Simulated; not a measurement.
# BaWO4: muon and muonium states

Wanted: stable muon positions in BaWO4, their energies and their couplings to electrons and nuclei. The muon is a hydrogen atom in the runs.

Method: DFT, PBE, plane-wave PAW, PAW set soft_2, spin-polarised where the cell is neutral, scalar-relativistic.

### Step 1. Starting point

The cell holds 25 atoms: 4 W, 4 Ba, 16 O and 1 H. Its edges and angles: a = 7.525 Å, b = 7.525 Å, c = 8.014 Å, α = 90.0°, β = 90.0°, γ = 64.3°. It derives from BaWO4. Nearest the centre at fractional (0.224, 0.682, 0.746): H25 at 0.00 Å, O20 at 2.17 Å, O10 at 2.19 Å, O14 at 2.27 Å, O24 at 2.36 Å, O16 at 2.39 Å, W4 at 2.59 Å, O22 at 2.69 Å. The cell carries charge +1.

### Step 2. Start at (0.224, 0.682, 0.746), cell charge +1

The muon is put into a void, 2.17 Å from the nearest atom. The cell has one electron fewer, as for a bare positive muon.

The input, input.yaml:

```yaml
crystal:
  lattice:
    - [-2.8333659, 2.8333659, 6.36926687]
    - [2.8333659, -2.8333659, 6.36926687]
    - [5.66673181, 5.66673181, 0.0]
  atoms:
    - { symbol: W, position: [0.0, 0.0, 0.0] }
    - { symbol: W, position: [0.5, 0.5, 0.5] }
    - { symbol: W, position: [0.5, 0.0, 0.25] }
    - { symbol: W, position: [0.0, 0.5, 0.75] }
    - { symbol: Ba, position: [0.5, 0.5, 0.0] }
    - { symbol: Ba, position: [0.0, 0.0, 0.5] }
    - { symbol: Ba, position: [0.0, 0.5, 0.25] }
    - { symbol: Ba, position: [0.5, 0.0, 0.75] }
    - { symbol: O, position: [0.525975205, 0.131228115, 0.071880025] }
    - { symbol: O, position: [0.025975205, 0.631228115, 0.571880025] }
    - { symbol: O, position: [0.599518315, 0.743278365, 0.197373545] }
    - { symbol: O, position: [0.099518315, 0.243278365, 0.697373545] }
    - { symbol: O, position: [0.900481685, 0.256721635, 0.052626455] }
    - { symbol: O, position: [0.400481685, 0.756721635, 0.552626455] }
    - { symbol: O, position: [0.756721635, 0.400481685, 0.447373545] }
    - { symbol: O, position: [0.256721635, 0.900481685, 0.947373545] }
    - { symbol: O, position: [0.243278365, 0.099518315, 0.302626455] }
    - { symbol: O, position: [0.743278365, 0.599518315, 0.802626455] }
    - { symbol: O, position: [0.631228115, 0.025975205, 0.428119975] }
    - { symbol: O, position: [0.131228115, 0.525975205, 0.928119975] }
    - { symbol: O, position: [0.368771885, 0.474024795, 0.321880025] }
    - { symbol: O, position: [0.868771885, 0.974024795, 0.821880025] }
    - { symbol: O, position: [0.974024795, 0.868771885, 0.178119975] }
    - { symbol: O, position: [0.474024795, 0.368771885, 0.678119975] }
    - { symbol: H, position: [0.22394, 0.68201, 0.74619] }
total_charge: 1
kpoints:
  mp_grid: { grid: [2, 2, 2] }
scf:
  lower_state_search: "off"
  occupations: { method: fermi_dirac, width: 0.02 }
hamiltonian:
  xc: pbe
output:
  efg:
    contact_densities: true
    quadrupole_moments_barn: { Ba: 0.236, O: -0.02558 }
  forces: true
# [... lines on directions and stored grids left out ...]
relax:
  f_tol: 0.03
  max_steps: 35
```

Launch:

```bash
$ dft run input.yaml --threads 2 --pin off --max-ram 5120MiB --backend cpu --events-out ev --progress --plain --runs-dir out
```

Numbers of over 12 decimals in the logs are rounded to 6 here.

Log:

```text
Ba, W: output.efg is read without spin–orbit coupling, which moves field gradients at and beside such atoms by some per cent and up to a factor of two; PAW files take it under magnetization.noncollinear and magnetization.spin_orbit
Engine: dft, aarch64-unknown-linux-gnu
Pseudopotentials: kind: paw
Pseudopotential: W, paw, valence charge 14, recommended cutoff 420 eV (normal), W.paw
Pseudopotential: Ba, paw, valence charge 10, recommended cutoff 420 eV (normal), Ba.paw
Pseudopotential: O, paw, valence charge 6, recommended cutoff 420 eV (normal), O.paw
Pseudopotential: H, paw, valence charge 1, recommended cutoff 420 eV (normal), H.paw
Functional definition: PBE
  parameter kappa = 0.804
  parameter beta = 0.066725
  exchange = pbe_x(kappa = kappa, mu = beta*pi^2/3)
  correlation = pbe_c(beta = beta)
Crystal: 25 atoms, lattice volume = 409.058 Å³
Basis set: ecut = 420 eV, 8031 PW (Γ), exchange–correlation on 108×108×108 points (8 copies of the dense FFT grid, shifted against one another)
Bands: 121, of which v1, the nominal top of the filled ones, is band 96 counted from 1 (95 counted from 0)
Symmetry: 1 space group operations
Space group: P1 (ITA 1), of the structure as read, at distance tolerance 7.4e-5 Å
k-points: 8
Non-local potential: W, projectors of the file, l = 0: 3, l = 1: 2, l = 2: 2, l = 3: 1
Non-local potential: Ba, projectors of the file, l = 0: 3, l = 1: 2, l = 2: 2, l = 3: 2
Non-local potential: O, projectors of the file, l = 0: 2, l = 1: 2, l = 2: 1
Non-local potential: H, projectors of the file, l = 0: 2, l = 1: 1
PAW form: soft (Blöchl's): semilocal exchange-correlation on the pseudo side does not see the compensation charge
PAW one-centre angular grid: W, 590 points (default); XC on 64 Gauss nodes
PAW one-centre angular grid: Ba, 194 points (default); XC on 64 Gauss nodes
PAW one-centre angular grid: O, 110 points (default); XC on 64 Gauss nodes
PAW one-centre angular grid: H, 110 points (default); XC on 64 Gauss nodes
Initial density: superposition of atomic densities (neutral atoms scaled as one to the charged cell's electrons: chi_scale 0, normalization atom), corrected by the library's trained network
Initial wavefunctions: pseudopotential atomic-orbital guess
Functional: x = pbe(κ = 0.804, μ = 0.219515), c = pbe(β = 0.066725)
SCF iter   1: F=—  HF=-74462.615969 eV  |F-HF|=—  |Δ(HF+E_count)|=         —  Δρ=2.15e-2  dr2=3.76e0  ethr=1.77e-3  ⟨swp⟩=6.0  Hψ=4066  notcnv=0  defer=16
preconditioner: auto → Resta (q_TF=auto, 2.405 Å⁻¹)  ε∞=4.5  [insulator: Δε(μ)=2.699 eV  Ē_g=12.085 eV  σ=0.020 eV  W_gap=1.00  n_scr=88 (ndim 8)  ℏωp=22.6 eV  f_vac=0.054  D(μ)=0.00/eV (n_scr^D=0)  ε∞_Penn≈4.5]
[...]
--- Forces (eV/Å), atoms counted from 1 ---
  atom   1  W      0.00087152    -0.00085816    -0.00357892
  atom   2  W     -0.00336211     0.00165068     0.00206208
  atom   3  W     -0.00193304     0.00045154     0.00015707
  atom   4  W     -0.00809347     0.00445093     0.01775994
  atom   5  Ba     0.00227409     0.00000948     0.00032129
  atom   6  Ba     0.00161616    -0.00151638     0.00476095
  atom   7  Ba    -0.00061760    -0.00112639    -0.00117510
  atom   8  Ba    -0.00041008     0.00071838    -0.00316307
[...]
atom  22  O      0.00159894     0.00128900     0.00352499
  atom  23  O      0.00065232    -0.00095149    -0.00050838
  atom  24  O      0.00069627     0.00674669    -0.00657535
  atom  25  H      0.00150646    -0.00681952    -0.01281895
  max |Σ_I F_I| component: 3.69e-5 eV/Å
--- PAW observables at the nuclei: V_zz in 10²¹ V/m², potentials from the cell's mean, atoms counted from 1 ---
[...]
atom  24  O  V_zz =    +1.758843   η = 0.1843   by run symmetry: allowed   C_q = -1.0879 MHz
            electrostatic potential = -624.103758 V   contact ρ = 2158.802184 e/Å³
  atom  25  H  V_zz =    +3.105924   η = 0.0472   by run symmetry: allowed
            electrostatic potential = -40.246965 V   contact ρ = 2.798287 e/Å³
--- Band table (eV; the first three rows and the last of 8) ---
  k-point 0: bands = [... 92 lower, 5.7315, 5.8406, 5.9271, 5.9383, 9.8477, 10.2800, 10.6254, 10.8559, ... 21 higher]
  k-point 1: bands = [... 92 lower, 5.6935, 5.7277, 5.8888, 5.9037, 9.8747, 10.2737, 10.6991, 10.9644, ... 21 higher]
  k-point 2: bands = [... 92 lower, 5.6888, 5.7967, 5.8633, 5.9193, 9.9137, 10.2775, 10.7064, 10.9428, ... 21 higher]
  k-point 7: bands = [... 92 lower, 5.7555, 5.8008, 5.8835, 5.9323, 9.8743, 10.2281, 10.6865, 10.8710, ... 21 higher]
--- Relaxed structure (18 steps of the walk, 18 accepted, 0 SCFs on fresh bases) ---
  F+E_penalty+E_count = -74464.89228009 eV   max|allowed force component| = 1.776e-2 eV/Å
  atoms:
    - { symbol: W, position: [0.00430614, -0.00145491, 0.000835361] }
    - { symbol: W, position: [0.506460, 0.503005, 0.506761] }
    - { symbol: W, position: [0.500634, 2.7467746316289787e-5, 0.253889] }
    - { symbol: W, position: [0.000463695, 0.497191, 0.762126] }
    - { symbol: Ba, position: [0.505601, 0.496880, 0.00966483] }
    - { symbol: Ba, position: [-0.020610, 0.034846, 0.487860] }
    - { symbol: Ba, position: [0.00188894, 0.504743, 0.250688] }
    - { symbol: Ba, position: [0.500750, 0.0010569, 0.755843] }
    - { symbol: O, position: [0.532051, 0.126923, 0.074645] }
    - { symbol: O, position: [0.049179, 0.636876, 0.582229] }
    - { symbol: O, position: [0.592777, 0.742389, 0.205859] }
    - { symbol: O, position: [0.094914, 0.246073, 0.705277] }
    - { symbol: O, position: [0.902226, 0.256656, 0.055012] }
    - { symbol: O, position: [0.361071, 0.754433, 0.572664] }
    - { symbol: O, position: [0.764139, 0.433002, 0.466366] }
    - { symbol: O, position: [0.261147, 0.900505, 0.950966] }
[...]
- { symbol: O, position: [0.388152, 0.460969, 0.328042] }
    - { symbol: O, position: [0.879414, 0.963338, 0.821491] }
    - { symbol: O, position: [0.982993, 0.864150, 0.179046] }
    - { symbol: O, position: [0.489100, 0.358927, 0.678059] }
    - { symbol: H, position: [0.163020, 0.667115, 0.607555] }
[key lines of the parts left out:]
SCF converged after 4 iterations
Free energy (F): -74464.892280 eV
Fermi energy:    7.902422 eV
```

Elapsed: 3.6 min, on 2 threads of Arm Neoverse V2, shared host; peak memory 1.1 GiB.

The steps of the relaxation:

```csv
step,energy less that of the first step (eV),largest force component (eV/Å)
1,0.0000,1.4618
2,-0.4471,1.0768
3,-0.7562,0.8792
4,-1.1559,1.7131
5,-1.9987,2.9397
6,-2.5596,3.3365
7,-3.1119,1.3535
8,-3.2992,0.4749
9,-3.3355,0.3866
10,-3.3483,0.2061
11,-3.3530,0.1208
12,-3.3594,0.0940
13,-3.3624,0.0453
14,-3.3647,0.0604
15,-3.3653,0.0387
16,-3.3655,0.0853
17,-3.3657,0.0177
18,-3.3657,0.0178
```

The atoms that moved most (Å):

```csv
atom,dx,dy,dz,length
H25,-0.655,-0.916,-0.483,1.225
O14,0.219,0.008,-0.266,0.344
O15,0.179,0.036,0.254,0.313
Ba6,0.088,-0.226,0.091,0.259
O10,0.009,0.108,0.184,0.214
O21,-0.057,0.127,0.040,0.145
O20,-0.009,0.111,-0.074,0.134
O24,-0.071,0.070,0.033,0.105
```

Final coordinates:

```cif
data_structure
_symmetry_space_group_name_H-M 'P 1'
_symmetry_Int_Tables_number 1
_cell_length_a 7.5249
_cell_length_b 7.5249
_cell_length_c 8.0140
_cell_angle_alpha 90.000
_cell_angle_beta 90.000
_cell_angle_gamma 64.349
_cell_volume 409.06
loop_
_atom_site_label
_atom_site_type_symbol
_atom_site_fract_x
_atom_site_fract_y
_atom_site_fract_z
_atom_site_occupancy
W1 W 0.00431 0.99855 0.00084 1
W2 W 0.50646 0.50300 0.50676 1
W3 W 0.50063 0.00003 0.25389 1
W4 W 0.00046 0.49719 0.76213 1
Ba5 Ba 0.50560 0.49688 0.00966 1
Ba6 Ba 0.97939 0.03485 0.48786 1
Ba7 Ba 0.00189 0.50474 0.25069 1
Ba8 Ba 0.50075 0.00106 0.75584 1
O9 O 0.53205 0.12692 0.07465 1
O10 O 0.04918 0.63688 0.58223 1
O11 O 0.59278 0.74239 0.20586 1
O12 O 0.09491 0.24607 0.70528 1
O13 O 0.90223 0.25666 0.05501 1
O14 O 0.36107 0.75443 0.57266 1
O15 O 0.76414 0.43300 0.46637 1
O16 O 0.26115 0.90050 0.95097 1
O17 O 0.24448 0.10759 0.31113 1
O18 O 0.74595 0.60169 0.81061 1
O19 O 0.63777 0.01556 0.43246 1
O20 O 0.13606 0.50951 0.93711 1
O21 O 0.38815 0.46097 0.32804 1
O22 O 0.87941 0.96334 0.82149 1
O23 O 0.98299 0.86415 0.17905 1
O24 O 0.48910 0.35893 0.67806 1
H25 H 0.16302 0.66712 0.60756 1
```

Nearest to the muon at the end: O 1.00 Å, O 1.89 Å, W 2.45 Å, W 2.47 Å, O 2.61 Å, Ba 2.68 Å. The second moment of the nuclear dipoles gives a zero-field width Δ of 0.019 μs⁻¹, carried by rare isotopes, so the decay isn't the Gaussian Kubo-Toyabe form.

### Step 3. Start at (0.224, 0.682, 0.746), neutral cell

The muon is put into a void, 2.17 Å from the nearest atom. The cell keeps the electron, as for muonium.

input.yaml: that of step 2 with these lines changed.

```diff
@@ -30,4 +30,5 @@
     - { symbol: O, position: [0.474024795, 0.368771885, 0.678119975] }
-    - { symbol: H, position: [0.22394, 0.68201, 0.74619] }
-total_charge: 1
+    - { symbol: H, position: [0.22394, 0.68201, 0.74619], spin: 0.8 }
+magnetization:
+  spin_polarized: true
 kpoints:
```

Log:

```text
[...]
Crystal: 25 atoms, lattice volume = 409.058 Å³
Basis set: ecut = 420 eV, 8031 PW (Γ), exchange–correlation on 108×108×108 points (8 copies of the dense FFT grid, shifted against one another)
Bands: 122, of which v1, the nominal top of the filled ones, is band 97 counted from 1 (96 counted from 0)
Symmetry: 1 space group operations
[...]
k-points: 8
[...]
Starting moments: Σ|m| = 0.8 μB on 1 of 25 sites
[...]
SCF iter   1: F=—  HF=-74470.695393 eV  |F-HF|=—  |Δ(HF+E_count)|=         —  Δρ=4.20e-2 (↑4.20e-2 ↓4.09e-2)  dr2=6.15e1  dr2_m=2.93e-2  M=1.000 μB ∫|m|=1.009 μB  β_m=1.00  ethr=3.10e-3  ⟨swp⟩=9.2  Hψ=10127  notcnv=0  defer=71
[...]
spin=Collinear: Resta preconditioning applied to the charge; magnetization (m = ρ↑ − ρ↓) channel mixes plain (no charge-response kernel on spin).
[...]
- { symbol: W, position: [-0.00431782, 0.494007, 0.749846] }
    - { symbol: Ba, position: [0.496383, 0.500148, 0.00113767] }
    - { symbol: Ba, position: [0.00182784, -0.00527262, 0.498566] }
    - { symbol: Ba, position: [-0.000260864, 0.498143, 0.249854] }
    - { symbol: Ba, position: [0.501251, -0.000449937, 0.749862] }
    - { symbol: O, position: [0.524976, 0.130838, 0.072551] }
    - { symbol: O, position: [0.018646, 0.626775, 0.571294] }
    - { symbol: O, position: [0.600785, 0.741235, 0.195038] }
    - { symbol: O, position: [0.096731, 0.237244, 0.696696] }
    - { symbol: O, position: [0.892627, 0.259957, 0.057811] }
    - { symbol: O, position: [0.413390, 0.754912, 0.543327] }
    - { symbol: O, position: [0.761589, 0.390944, 0.441881] }
    - { symbol: O, position: [0.256593, 0.911728, 0.956358] }
[...]
- { symbol: O, position: [0.368353, 0.473970, 0.321466] }
    - { symbol: O, position: [0.869286, 0.975960, 0.823631] }
    - { symbol: O, position: [0.975618, 0.866744, 0.178225] }
    - { symbol: O, position: [0.477614, 0.367566, 0.676046] }
    - { symbol: H, position: [0.227034, 0.724998, 0.749804] }
[key lines of the parts left out:]
SCF converged after 7 iterations
Magnetization: 1.0000 μB (97.0000 up, 96.0000 down)
Free energy (F): -74454.654157 eV
Fermi energy:    8.277220 eV
```

It took 2.8 min on 2 threads; peak memory 1.3 GiB.

Step by step:

```csv
step,energy less that of the first step (eV),largest force component (eV/Å)
1,0.0000,0.3106
2,-0.0573,0.1927
3,-0.0981,0.0932
4,-0.1032,0.0707
5,-0.1071,0.0421
6,-0.1080,0.0116
```

The atoms that moved most (Å):

```csv
atom,dx,dy,dz,length
H25,0.134,-0.093,0.294,0.335
O14,-0.094,-0.011,0.071,0.118
O16,0.083,0.019,0.071,0.111
O20,-0.016,0.019,-0.075,0.079
O15,-0.072,0.010,-0.030,0.078
O10,0.005,-0.011,-0.075,0.076
O13,0.061,-0.002,-0.029,0.068
W4,-0.006,0.004,-0.066,0.066
```

Final coordinates:

```cif
data_structure
_symmetry_space_group_name_H-M 'P 1'
_symmetry_Int_Tables_number 1
_cell_length_a 7.5249
_cell_length_b 7.5249
_cell_length_c 8.0140
_cell_angle_alpha 90.000
_cell_angle_beta 90.000
_cell_angle_gamma 64.349
_cell_volume 409.06
loop_
_atom_site_label
_atom_site_type_symbol
_atom_site_fract_x
_atom_site_fract_y
_atom_site_fract_z
_atom_site_occupancy
W1 W 0.99817 0.00380 0.00290 1
W2 W 0.50544 0.49648 0.49679 1
W3 W 0.49949 0.99784 0.24986 1
W4 W 0.99568 0.49401 0.74985 1
Ba5 Ba 0.49638 0.50015 0.00114 1
Ba6 Ba 0.00183 0.99473 0.49857 1
Ba7 Ba 0.99974 0.49814 0.24985 1
Ba8 Ba 0.50125 0.99955 0.74986 1
O9 O 0.52498 0.13084 0.07255 1
O10 O 0.01865 0.62678 0.57129 1
O11 O 0.60078 0.74124 0.19504 1
O12 O 0.09673 0.23724 0.69670 1
O13 O 0.89263 0.25996 0.05781 1
O14 O 0.41339 0.75491 0.54333 1
O15 O 0.76159 0.39094 0.44188 1
O16 O 0.25659 0.91173 0.95636 1
O17 O 0.24289 0.09919 0.30466 1
O18 O 0.73892 0.59498 0.80298 1
O19 O 0.63252 0.02326 0.42717 1
O20 O 0.12838 0.51701 0.92843 1
O21 O 0.36835 0.47397 0.32147 1
O22 O 0.86929 0.97596 0.82363 1
O23 O 0.97562 0.86674 0.17822 1
O24 O 0.47761 0.36757 0.67605 1
H25 H 0.22703 0.72500 0.74980 1
```

Nearest to the muon at the end: O 2.24 Å, O 2.24 Å, O 2.46 Å, O 2.46 Å, O 2.60 Å, O 2.60 Å. The cell keeps 1.00 μB; muon coupling A_iso 4303 MHz.

### Step 4. Start at (0.555, 0.002, 0.124), cell charge +1

The muon is put 0.99 Å from its nearest atom, a rough guess at a bonding site. The cell has one electron fewer, as for a bare positive muon.

input.yaml: that of step 3 with these lines changed.

```diff
@@ -30,5 +30,4 @@
     - { symbol: O, position: [0.474024795, 0.368771885, 0.678119975] }
-    - { symbol: H, position: [0.22394, 0.68201, 0.74619], spin: 0.8 }
-magnetization:
-  spin_polarized: true
+    - { symbol: H, position: [0.55521, 0.00162, 0.1239] }
+total_charge: 1
 kpoints:
@@ -45,3 +44,2 @@
   forces: true
-# [... lines on directions and stored grids left out ...]
 relax:
```

Log:

```text
[...]
Crystal: 25 atoms, lattice volume = 409.058 Å³
Basis set: ecut = 420 eV, 8031 PW (Γ), exchange–correlation on 108×108×108 points (8 copies of the dense FFT grid, shifted against one another)
Bands: 121, of which v1, the nominal top of the filled ones, is band 96 counted from 1 (95 counted from 0)
Symmetry: 1 space group operations
[...]
k-points: 8
[...]
SCF iter   1: F=—  HF=-74454.153936 eV  |F-HF|=—  |Δ(HF+E_count)|=         —  Δρ=1.44e-2  dr2=1.14e0  ethr=1.77e-3  ⟨swp⟩=6.0  Hψ=4200  notcnv=0  defer=21
[...]
SCF iter   8: F=-74453.779055 eV  HF=-74453.779047 eV  |F-HF|=8.59e-6  |Δ(HF+E_count)|=   4.59e-5  Δρ=5.53e-5  dr2=1.13e-5  ethr=1.17e-8  ⟨swp⟩=4.1  Hψ=4027  notcnv=0
SCF 1 converged in 8 iterations: F = -74453.779055 eV  dr2 = 1.13e-5
[...]
- { symbol: W, position: [0.498334, -0.00562966, 0.249648] }
    - { symbol: W, position: [-0.00932993, 0.504630, 0.762638] }
    - { symbol: Ba, position: [0.491844, 0.504088, -0.0056412] }
    - { symbol: Ba, position: [-0.010690, 0.0039326, 0.519233] }
    - { symbol: Ba, position: [-0.00406606, 0.506643, 0.264822] }
    - { symbol: Ba, position: [0.477795, -0.00761482, 0.726726] }
    - { symbol: O, position: [0.535446, 0.117980, 0.054972] }
    - { symbol: O, position: [0.017891, 0.638268, 0.586628] }
    - { symbol: O, position: [0.590183, 0.741536, 0.201627] }
    - { symbol: O, position: [0.087554, 0.248157, 0.706255] }
    - { symbol: O, position: [0.907309, 0.261570, 0.069696] }
    - { symbol: O, position: [0.384796, 0.746098, 0.545075] }
    - { symbol: O, position: [0.750717, 0.398274, 0.449491] }
    - { symbol: O, position: [0.255906, 0.900938, 0.945438] }
[...]
- { symbol: O, position: [0.376412, 0.440697, 0.317540] }
    - { symbol: O, position: [0.839018, 0.987842, 0.864098] }
    - { symbol: O, position: [0.987257, 0.875302, 0.200359] }
    - { symbol: O, position: [0.476092, 0.353608, 0.677138] }
    - { symbol: H, position: [0.664875, 0.052908, -0.012171] }
[key lines of the parts left out:]
SCF converged after 7 iterations
Free energy (F): -74465.111017 eV
Fermi energy:    8.014246 eV
```

Elapsed: 2.3 min, on 2 threads; peak memory 1.1 GiB.

Step by step:

```csv
step,energy less that of the first step (eV),largest force component (eV/Å)
1,0.0000,32.6570
2,-7.2016,10.5929
3,-9.2581,4.7748
4,-10.1398,2.0579
5,-10.5430,1.5931
6,-10.7814,1.2946
7,-11.0219,0.9993
8,-11.1772,0.7475
9,-11.2521,0.5603
10,-11.3143,0.2561
11,-11.3271,0.1869
12,-11.3315,0.0658
13,-11.3320,0.0239
```

The atoms that moved most (Å):

```csv
atom,dx,dy,dz,length
H25,-0.936,-0.606,1.025,1.515
O22,0.363,0.116,-0.102,0.394
Ba8,-0.091,-0.173,-0.190,0.273
O21,-0.141,0.091,-0.164,0.234
O23,0.107,0.145,0.126,0.220
O14,-0.028,-0.057,-0.168,0.179
W1,0.110,0.114,0.075,0.176
Ba6,0.150,0.068,-0.043,0.170
```

Nearest to the muon at the end: O 1.03 Å, O 1.54 Å, W 2.45 Å, W 2.58 Å, Ba 2.67 Å, O 2.79 Å. The second moment of the nuclear dipoles gives a zero-field width Δ of 0.019 μs⁻¹, carried by rare isotopes, so the decay isn't the Gaussian Kubo-Toyabe form.

(Continued in part 2 of 2.)

[Logs are printed without paths, hosts, clocks, repeated set-up lines and the standing remarks that a program may print on its own settings, such as how far it seeks lower states.]

[Hosts, paths, dates, database ids (printed as entryN), source tags and the programs' standing remarks are cut or masked in the printed files.]
